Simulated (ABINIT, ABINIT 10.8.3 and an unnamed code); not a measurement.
# Cu2O (Cuprite): Bethe-Salpeter spectra with ABINIT

Wanted: excitons and ε₂ of Cu2O (Cuprite), with cost.

Program: ABINIT 10.8.3 and the unnamed code. Level of theory: LDA and many-body steps on it, plane waves. Results are calculated unless marked as measured.

The database entry behind the starting cell differs from later determinations by our own check (0.1 to 0.3 % short, probably kX units), so it need not match the best structure at ambient conditions.

In doubt: a PseudoDojo file used here is known to give poor structures and forces (steps 2, 3, 4, 6, 7), which bears on pressures, cells, forces and phonons.

### Step 1. Set-up

Symmetry: Pn-3m, No. 224, cubic system. The conventional cell has a = 4.260 Å, b = 4.260 Å, c = 4.260 Å, α = 90.00°, β = 90.00°, γ = 90.00°. Nearest to Cu lie 2 O at 1.84 Å. Nearest to O lie 4 Cu at 1.84 Å. Farther neighbours and most contacts between anions are not listed.

The cell and positions come from the Crystallography Open Database and are kept as given unless a step says otherwise.

### Step 2. Empty states on the mesh, 4×4×4 mesh, 165 bands

This step: ABINIT 10.8.3; DFT, LDA, plane waves, norm-conserving pseudopotentials.

The sums over transitions need many empty states on a uniform mesh; this step solves for them.

run.abi

```
acell 3*1.0 Angstrom
rprim 
  4.260000000000 0.000000000000 0.000000000000
  0.000000000000 4.260000000000 0.000000000000
  0.000000000000 0.000000000000 4.260000000000
ntypat 2
znucl 29 8
natom 6
typat 1 1 1 1 2 2
xred 
  0.250000000000 0.250000000000 0.250000000000
  0.250000000000 0.750000000000 0.750000000000
  0.750000000000 0.750000000000 0.250000000000
  0.750000000000 0.250000000000 0.750000000000
  0.000000000000 0.000000000000 0.000000000000
  0.500000000000 0.500000000000 0.500000000000
pp_dirpath "pseudos"
pseudos "Cu.upf, O.upf"
ecut 38
ngkpt 4 4 4
nshiftk 1
shiftk 0 0 0
kptopt 1
chksymbreak 0
iscf -2
irdden 1
istwfk *1
nband 165
nbdbuf 14
tolwfr 1e-09
nstep 60
prtvol 0
indata_prefix "in"
outdata_prefix "out"
tmpdata_prefix "tmp"
```

Started as:

```
> OMP_NUM_THREADS=1 mpirun -n 16 abinit run.abi > log
```

Numbers of over 12 decimals in the logs are rounded to 6 here.

The log of the run:

```text
.Version 10.8.3 of ABINIT. v10.8.2 released Aug 2026.

 Symmetries : space group Pn -3 m (#224); Bravais cP (primitive cubic)
[... echo of the input left out ...]
== DATASET  1 ==================================================================
-   mpi_nproc: 16, omp_nthreads: 1 (-1 if OMP is not activated)
-    --> not optimal distribution: autoparal keyword recommended in input file <--

--- !DatasetInfo
iteration_state: {dtset: 1, }
dimensions: {natom: 6, nkpt: 10, mband: 165, nsppol: 1, nspinor: 1, nspden: 1, mpw: 5904, }
cutoff_energies: {ecut:  38.0, pawecutdg:  -1.0, }
[...]
2.60134    2.60134    2.62864    2.62864    2.62864    2.62966    2.64106    2.64106
   2.64106    2.65682    2.65682    2.65682    2.70298    2.70298    2.72436    2.73796
   2.73796    2.80803    2.80806    2.80807    2.85850
 prteigrs : prtvol=0 or 1, do not print more k-points.

== END DATASET(S) ==============================================================
================================================================================

 -outvars: echo values of variables after computation  --------
            nband         165
             nkpt          10
          spgroup         224
 [... the other variables as echoed above ...]

 Calculation completed.
```

This step gave:

| Quantity | Value |
| --- | --- |
| gap | 0.5080 eV |
| k of the valence top | 0, 0, 0 |
| k of the conduction bottom | 0, 0, 0 |
| least direct gap | 0.5080 eV |
| k points computed | 10 |
| lowest point of the top converged band, above the valence top | 63.6488 eV |

On this mesh the gap is 0.508 eV.

The density comes from a self-consistent run that is not shown.

### Step 3. Screening, 4×4×4 mesh, 151 bands, screening to 119.7 eV

The RPA dielectric matrix is built and inverted for each q.

This step: RPA screening on LDA, plane waves, norm-conserving pseudopotentials.

Edit run.abi of step 2 so:

```diff
@@ -24,10 +24,11 @@
 chksymbreak 0
-iscf -2
-irdden 1
 istwfk *1
-nband 165
-nbdbuf 14
-tolwfr 1e-09
-nstep 60
-prtvol 0
+occopt 1
+irdwfk 1
+optdriver 3
+nband 151
+ecuteps 4.4
+inclvkb 2
+awtr 1
+symchi 1
 indata_prefix "in"
```

The log of the run:

```text
.Version 10.8.3 of ABINIT. v10.8.2 released Aug 2026.

 Symmetries : space group Pn -3 m (#224); Bravais cP (primitive cubic)
[... echo of the input left out ...]
== DATASET  1 ==================================================================
-   mpi_nproc: 16, omp_nthreads: 1 (-1 if OMP is not activated)

--- !DatasetInfo
iteration_state: {dtset: 1, }
dimensions: {natom: 6, nkpt: 10, mband: 151, nsppol: 1, nspinor: 1, nspden: 1, mpw: 5904, }
cutoff_energies: {ecut:  38.0, pawecutdg:  -1.0, }
[...]
--------------------------------------------------------------------------------
[... chi0 elements left out ...]
 For q-point:  0.000010 0.000020 0.000030
  dielectric constant =  11.4076
  dielectric constant without local fields =  12.0674

  Average fulfillment of the sum rule on Im[epsilon] for q-point    1 :     33.39  [%]
[... wings left out ...]
  q-point number  2        q = ( 0.250000, 0.000000, 0.000000) [r.l.u.]
--------------------------------------------------------------------------------
[... chi0 elements left out ...]
  Average fulfillment of the sum rule on Im[epsilon] for q-point    2 :     40.96  [%]

 [... 8 further q-points ...]
```

Numbers from this step:

```yaml
eps_infinity_with_local_fields_on_this_mesh_along_the_program_s_q_direction: 11.41
the_same_without_local_fields: 12.07
plasma_frequency: 39.62 eV
plane_waves_in_the_screening_matrix: 251
```

Local fields lower ε∞ by 5 %.

### Step 4. Self-energy, 4×4×4 mesh, 151 bands, screening to 119.7 eV

The self-energy is evaluated for the states that the input lists, and the levels follow from it, in one-shot runs by the linearised quasiparticle equation.

This step: G0W0 on LDA, plane waves, norm-conserving pseudopotentials.

Edit run.abi of step 3 so:

```diff
@@ -27,8 +27,15 @@
 irdwfk 1
-optdriver 3
+optdriver 4
 nband 151
+gwcalctyp 0
+ecutsigx 38
+symsigma 1
+nkptgw 1
+kptgw 
+  0.0000000000 0.0000000000 0.0000000000
+bdgw 
+  42 47
 ecuteps 4.4
-inclvkb 2
-awtr 1
-symchi 1
+irdscr 1
+ppmodel 1
 indata_prefix "in"
```

The log of the run:

```text
.Version 10.8.3 of ABINIT. v10.8.2 released Aug 2026.

 Symmetries : space group Pn -3 m (#224); Bravais cP (primitive cubic)
[... echo of the input left out ...]
== DATASET  1 ==================================================================
-   mpi_nproc: 16, omp_nthreads: 1 (-1 if OMP is not activated)

--- !DatasetInfo
iteration_state: {dtset: 1, }
dimensions: {natom: 6, nkpt: 10, mband: 151, nsppol: 1, nspinor: 1, nspden: 1, mpw: 5904, }
cutoff_energies: {ecut:  38.0, pawecutdg:  -1.0, }
[...]
45   6.232 -27.936 -25.506  -1.173   0.758  -0.320 -26.983   0.953   7.185
       46   6.919 -10.402  -6.506  -3.453   0.822  -0.216 -10.038   0.364   7.282
       47   6.919 -10.402  -6.506  -3.453   0.822  -0.216 -10.038   0.364   7.282

== END DATASET(S) ==============================================================
================================================================================

 -outvars: echo values of variables after computation  --------
           etotal      0.0000000000E+00
            nband         151
             nkpt          10
          spgroup         224
 [... the other variables as echoed above ...]

 Calculation completed.
```

Numbers from this step:

```yaml
g0w0_gap_on_the_points_computed: 1.364 eV
starting_gap_on_the_mesh: 0.5080 eV
k_of_the_valence_top: 0, 0, 0
k_of_the_conduction_bottom: 0, 0, 0
least_direct_g0w0_gap_on_the_computed_points: 1.364 eV
```

The gap on the mesh goes from 0.51 eV to 1.36 eV, a correction of +0.86 eV.

The gap opens by 0.856 eV; the next steps shift the empty bands rigidly by 0.856 eV.

### Step 5. Dielectric constant by perturbation theory

This step: unnamed code; DFT, LDA, linear response to an electric field, plane waves, PAW.

ε∞ sets how strongly the crystal screens. Perturbation theory gives it with local fields and without a sum over empty bands.

input.yaml

```yaml
crystal:
  lattice:
    - [4.26, 0.0, 0.0]
    - [0.0, 4.26, 0.0]
    - [0.0, 0.0, 4.26]
  atoms:
    - { symbol: Cu, position: [0.25, 0.25, 0.25] }
    - { symbol: Cu, position: [0.25, 0.75, 0.75] }
    - { symbol: Cu, position: [0.75, 0.75, 0.25] }
    - { symbol: Cu, position: [0.75, 0.25, 0.75] }
    - { symbol: O, position: [0.0, 0.0, 0.0] }
    - { symbol: O, position: [0.5, 0.5, 0.5] }
kpoints:
  mp_grid: { grid: [6, 6, 6] }
hamiltonian:
  xc: lda
scf:
  occupations: { method: fixed }
dielectric: {}
```

Started as:

```
> dft run input.yaml --threads 16 --pin off --max-ram 29491MiB --backend cpu --events-out ev --progress --plain --runs-dir out
```

The log of the run:

```text
Engine: dft, aarch64-unknown-linux-gnu
Pseudopotentials: kind: paw
Pseudopotential: Cu, paw, valence charge 19, recommended cutoff 420 eV (normal), Cu.paw
Pseudopotential: O, paw, valence charge 6, recommended cutoff 420 eV (normal), O.paw
Functional definition: SPW92
  exchange = slater_x
  correlation = pw_c
Crystal: 6 atoms, lattice volume = 77.309 Å³
[...]
site 3:
[...]
site 4:
[...]
0.00000   -0.00000   -1.63035
    site 5:
        -1.63035    0.00000    0.00000
        -0.00000   -1.63035    0.00000
         0.00000   -0.00000   -1.63035
  Z* charge neutrality: 2.448e-3 e pre-enforcement
  solved inside a basis spanned on kpoints, on 10×10×10 k-points transformed towards the longest dipole: ε∞ is read to err by 2.9e-2, Z* by 2.1e-2 e (field_mesh: kpoints solves on kpoints); Z* is corrected for what the basis lacks
[key lines of the parts left out:]
SCF converged after 10 iterations
Free energy (F): -27330.471196 eV
Fermi energy:    10.535262 eV
```

It took 23 s on 16 threads; peak memory 1.2 GiB.

The field response gives a mean ε∞ of 9.12, which the model screening below takes as its input.

### Step 6. Model screening

This step: ABINIT 10.8.3; Bethe-Salpeter equation on LDA with a scissors shift, plane waves, norm-conserving pseudopotentials.

Optical absorption needs the electron-hole interaction, solved here in a basis of vertical transitions on the mesh.

Edit run.abi of step 4 so:

```diff
@@ -27,15 +27,20 @@
 irdwfk 1
-optdriver 4
-nband 151
-gwcalctyp 0
-ecutsigx 38
-symsigma 1
-nkptgw 1
-kptgw 
-  0.0000000000 0.0000000000 0.0000000000
-bdgw 
-  42 47
-ecuteps 4.4
-irdscr 1
-ppmodel 1
+optdriver 99
+bs_calctype 1
+mbpt_sciss 0.856 eV
+bs_loband 39
+nband 50
+bs_exchange_term 1
+bs_coulomb_term 21
+bs_coupling 0
+bs_algorithm 2
+bs_freq_mesh 0 7 0.05 eV
+zcut 0.15 eV
+ecuteps 4
+ecutwfn 19
+inclvkb 2
+mdf_epsinf 9.12
+irdden 1
+bs_haydock_niter 300
+bs_haydock_tol -0.02 0
 indata_prefix "in"
```

Started as:

```
> OMP_NUM_THREADS=1 mpirun -n 16 abinit run.abi > log
```

The log of the run:

```text
.Version 10.8.3 of ABINIT. v10.8.2 released Aug 2026.

 Symmetries : space group Pn -3 m (#224); Bravais cP (primitive cubic)
[... echo of the input left out ...]
== DATASET  1 ==================================================================
-   mpi_nproc: 16, omp_nthreads: 1 (-1 if OMP is not activated)

--- !DatasetInfo
iteration_state: {dtset: 1, }
dimensions: {natom: 6, nkpt: 10, mband: 50, nsppol: 1, nspinor: 1, nspden: 1, mpw: 2103, }
cutoff_energies: {ecut:  19.0, pawecutdg:  -1.0, }
electrons: {nelect:   8.80000000E+01, charge:   0.00000000E+00, occopt:   1.00000000E+00, tsmear:   1.00000000E-02, }

 Exciton: Calculation of dielectric properties by solving the Bethe-Salpeter equation
 in frequency domain and reciprocal space on a transitions basis set.
 Based on a program developed by L. Reining, V. Olevano, F. Sottile,
 S. Albrecht, and G. Onida. Incorporated in ABINIT by M. Giantomassi.

.Using double precision arithmetic ; gwpc =  8

[... cell and pseudopotentials left out ...]
--------------------------------------------------------------------------------

 ==== K-mesh for the wavefunctions ====
 Number of points in the irreducible wedge :    10
[... list of points left out ...]
 Together with 48 symmetry operations and time-reversal symmetry
 yields    64 points in the full Brillouin Zone.

 ==== Q-mesh for the screening function ====
 Number of points in the irreducible wedge :    10
[... list of points left out ...]
 Together with 48 symmetry operations and time-reversal symmetry
 yields    64 points in the full Brillouin Zone.

 vcoul_init : cutoff-mode = AUXILIARY_FUNCTION
 q-points for optical limit:   1
     1)      0.000010    0.000020    0.000030
 setmesh: FFT mesh size selected  =    24x   24x   24
          total number of points  =        13824

 ==== Fundamental parameters for the solution of the Bethe-Salpeter equation: ====
 Algorithm: Haydock technique.
 Dimension of the v, W matrices,  npweps  = 203
 Cutoff for the wavefunctions,    npwwfn  = 2103
 Number of k-points in the IBZ,   nkibz   = 10
 Highest empty band included,     nband   = 50
 === Spin UP ===
 Number of resonant transitions          2304
 Lowest occupied state                   39
 Highest occupied state                  44
 Lowest unoccupied state                 45
 Highest unoccupied state                50
 Minimum frequency [eV]           Emin    =   0.00
 Maximum frequency [eV]           Emax    =   7.00
 Frequency step [eV]              dE      =   0.05
 Lorentzian broadening [eV]       eta     =   0.15
 RPA L0 with KS energies and KS wavefunctions
 Scissors operator energy [eV] =          0.86
 Local fields effects (v term) included
 Excitonic effects (W term) included
 Full W_GG' included
 W is approximated with the model dielectric function
 Resonant-only calculation (Hermitian case)

 Calculating epsilon_Macro(q-->0,w), along the following directions:
 q = (  1.281234  0.000000  0.000000) [r.l.u.]
 q = (  0.000000  1.281234  0.000000) [r.l.u.]
 q = (  0.000000  0.000000  1.281234) [r.l.u.]
 q = (  1.281234  0.000000  0.000000) [r.l.u.]
 q = (  0.000000  1.281234  0.000000) [r.l.u.]
 q = (  0.000000  0.000000  1.281234) [r.l.u.]
 Number of electrons calculated from density =   87.2543; Expected =   88.0000
 average of density, n =  0.167248
 r_s =    1.1259
 omega_plasma =   39.4490 [eV]

. Writing resonant excitonic Hamiltonian on file out_BSR; file size=   0.04 [Gb].
 Writing KS-RPA macroscopic dielectric function without local fields to file: out_RPA_NLF_MDF
 Writing GW-RPA macroscopic dielectric function without local fields to file: out_GW_NLF_MDF
 >>> Haydock algorithm converged twice within haydock_tol=  -2.00E-02 after less than 100 iterations.
 >>> Haydock algorithm converged twice within haydock_tol=  -2.00E-02 after less than 100 iterations.
 >>> Haydock algorithm converged twice within haydock_tol=  -2.00E-02 after less than 100 iterations.
 >>> Haydock algorithm converged twice within haydock_tol=  -2.00E-02 after less than 100 iterations.
 >>> Haydock algorithm converged twice within haydock_tol=  -2.00E-02 after less than 100 iterations.
 >>> Haydock algorithm converged twice within haydock_tol=  -2.00E-02 after less than 100 iterations.
 Writing EXC Macroscopic dielectric function to file: out_EXC_MDF

 Macroscopic dielectric function:
 omega [eV] <KS_RPA_nlf>  <GW_RPA_nlf>  <BSE>
   0.0000   9.3576   0.0000   6.9932   0.0000   7.9467   0.0000
   0.0500   9.3638   0.0393   6.9949   0.0102   7.9494   0.0163
   0.1000   9.3825   0.0793   6.9999   0.0205   7.9574   0.0328
   0.1500   9.4141   0.1206   7.0083   0.0308   7.9708   0.0494
   0.2000   9.4589   0.1639   7.0202   0.0414   7.9897   0.0665
   0.2500   9.5176   0.2102   7.0355   0.0521   8.0142   0.0840
   0.3000   9.5913   0.2604   7.0544   0.0631   8.0445   0.1021
   0.3500   9.6810   0.3157   7.0770   0.0745   8.0808   0.1209
   0.4000   9.7885   0.3778   7.1033   0.0863   8.1233   0.1408
   0.4500   9.9156   0.4484   7.1335   0.0985   8.1725   0.1617

== END DATASET(S) ==============================================================
================================================================================

 -outvars: echo values of variables after computation  --------
           etotal      0.0000000000E+00
            nband          50
             nkpt          10
          spgroup         224
 [... the other variables as echoed above ...]

 Calculation completed.
```

Numbers from this step:

| Quantity | Value |
| --- | --- |
| direct gap of the transition levels | 1.364 eV |
| transitions in the window | 2304 |
| Coulomb term of one mesh cell | 0.2630 eV |

Mean over the three Cartesian directions of q; broadening 0.15 eV; transition window only. Limits: finite bands, cutoff and mesh; d shell near the gap, gap tends to lie low; exciton not shown settled in the k mesh. Table of ε₂ by photon energy; read off at these points:

| photon energy (eV) | BSE | no electron-hole interaction | Kohn-Sham, no shift |
| --- | --- | --- | --- |
| 0.00 | 0 | 0 | 0 |
| 0.20 | 0.0665 | 0.0414 | 0.164 |
| 0.40 | 0.141 | 0.0863 | 0.378 |
| 0.60 | 0.234 | 0.139 | 0.743 |
| 0.80 | 0.364 | 0.207 | 1.59 |
| 1.00 | 0.574 | 0.303 | 4.58 |
| 1.20 | 0.975 | 0.454 | 12.0 |
| 1.40 | 1.96 | 0.730 | 4.52 |
| 1.60 | 5.46 | 1.36 | 2.13 |
| 1.80 | 14.0 | 3.35 | 1.92 |
| 2.00 | 5.30 | 10.9 | 2.99 |
| 2.20 | 2.62 | 6.32 | 7.81 |
| 2.40 | 2.54 | 2.50 | 8.53 |
| 2.60 | 4.34 | 1.91 | 11.2 |
| 2.75 | 9.02 | 2.25 | 14.7 |
| 2.80 | 11.5 | 2.54 | 14.4 |
| 2.85 | 13.2 | 2.96 | 13.3 |
| 3.00 | 10.9 | 5.83 | 8.70 |
| 3.20 | 14.9 | 9.67 | 6.06 |
| 3.25 | 15.4 | 8.66 | 6.53 |
| 3.40 | 12.2 | 9.48 | 8.58 |
| 3.60 | 7.47 | 14.7 | 10.9 |
| 3.70 | 6.12 | 13.5 | 12.1 |
| 3.80 | 6.41 | 10.4 | 10.7 |
| 4.00 | 9.11 | 6.11 | 6.85 |
| 4.20 | 11.3 | 8.03 | 4.50 |
| 4.40 | 7.62 | 9.69 | 5.41 |
| 4.55 | 5.13 | 12.1 | 4.53 |
| 4.60 | 4.47 | 11.8 | 4.15 |
| 4.80 | 3.15 | 7.94 | 2.45 |
| 5.00 | 3.98 | 4.79 | 2.44 |
| 5.20 | 2.86 | 5.00 | 2.56 |
| 5.40 | 1.82 | 4.59 | 2.42 |
| 5.60 | 2.01 | 2.89 | 1.56 |
| 5.80 | 2.24 | 2.27 | 1.37 |
| 6.00 | 1.93 | 2.56 | 1.17 |
| 6.20 | 1.25 | 2.53 | 1.03 |
| 6.40 | 1.11 | 1.69 | 0.925 |
| 6.60 | 0.980 | 1.42 | 0.761 |
| 6.80 | 0.862 | 1.26 | 0.966 |

### Step 7. Empty states on the mesh, 4×4×4 mesh, 62 bands

This step: DFT, LDA, plane waves, norm-conserving pseudopotentials.

Edit run.abi of step 6 so:

```diff
@@ -21,26 +21,13 @@
 nshiftk 1
-shiftk 0 0 0
-kptopt 1
+shiftk 0.11 0.21 0.31
+kptopt 3
 chksymbreak 0
+iscf -2
+irdden 1
 istwfk *1
-occopt 1
-irdwfk 1
-optdriver 99
-bs_calctype 1
-mbpt_sciss 0.856 eV
-bs_loband 39
-nband 50
-bs_exchange_term 1
-bs_coulomb_term 21
-bs_coupling 0
-bs_algorithm 2
-bs_freq_mesh 0 7 0.05 eV
-zcut 0.15 eV
-ecuteps 4
-ecutwfn 19
-inclvkb 2
-mdf_epsinf 9.12
-irdden 1
-bs_haydock_niter 300
-bs_haydock_tol -0.02 0
+nband 62
+nbdbuf 4
+tolwfr 1e-09
+nstep 60
+prtvol 0
 indata_prefix "in"
```

The log of the run:

```text
.Version 10.8.3 of ABINIT. v10.8.2 released Aug 2026.

 Symmetries : space group Pn -3 m (#224); Bravais cP (primitive cubic)
[... echo of the input left out ...]
== DATASET  1 ==================================================================
-   mpi_nproc: 16, omp_nthreads: 1 (-1 if OMP is not activated)

--- !DatasetInfo
iteration_state: {dtset: 1, }
dimensions: {natom: 6, nkpt: 64, mband: 62, nsppol: 1, nspinor: 1, nspden: 1, mpw: 5867, }
cutoff_energies: {ecut:  38.0, pawecutdg:  -1.0, }
[...]
0.15630    0.19870    0.20542    0.20939    0.23204    0.26321    0.26813    0.48452
   0.49696    0.50028    0.52623    0.53637    0.54984    0.61062    0.67100    0.67688
   0.68066    0.69197    0.70253    0.78008    0.78454    0.78698
 prteigrs : prtvol=0 or 1, do not print more k-points.

== END DATASET(S) ==============================================================
================================================================================

 -outvars: echo values of variables after computation  --------
            nband          62
             nkpt          64
          spgroup         224
 [... the other variables as echoed above ...]

 Calculation completed.
```

Numbers from this step:

```
gap                                                           : 0.6163 eV
k of the valence top                                          : 0.0275, 0.0525, 0.0775
k of the conduction bottom                                    : 0.0275, 0.0525, 0.0775
least direct gap                                              : 0.6163 eV
k points computed                                             : 64
lowest point of the top converged band, above the valence top : 12.93 eV
```

On this mesh the gap is 0.616 eV.

[end of part 1 of 2]

[Paths, hosts, dates, memory and timing lines, banners, echoed tables and standing remarks are left out of the program output.]

[Logs are printed without paths, hosts, clocks, repeated set-up lines and the standing remarks that a program may print on its own settings, such as how far it seeks lower states.]

[Runs of the session that timed out or met a known fault of the program may be left out.]

[Hosts, paths, dates, database ids (printed as entryN), source tags and the programs' standing remarks are cut or masked in the printed files.]

[G0W0 gaps are taken among the corrected bands and points alone; a level outside them can change the order at an edge.]

[Where the unnamed code stands beside ABINIT at settings called matched, ABINIT's density can come from a denser mesh and the files from another edition; pairs whose starting gaps differed by over 0.03 eV were left out, so agreement reads better than it is.]
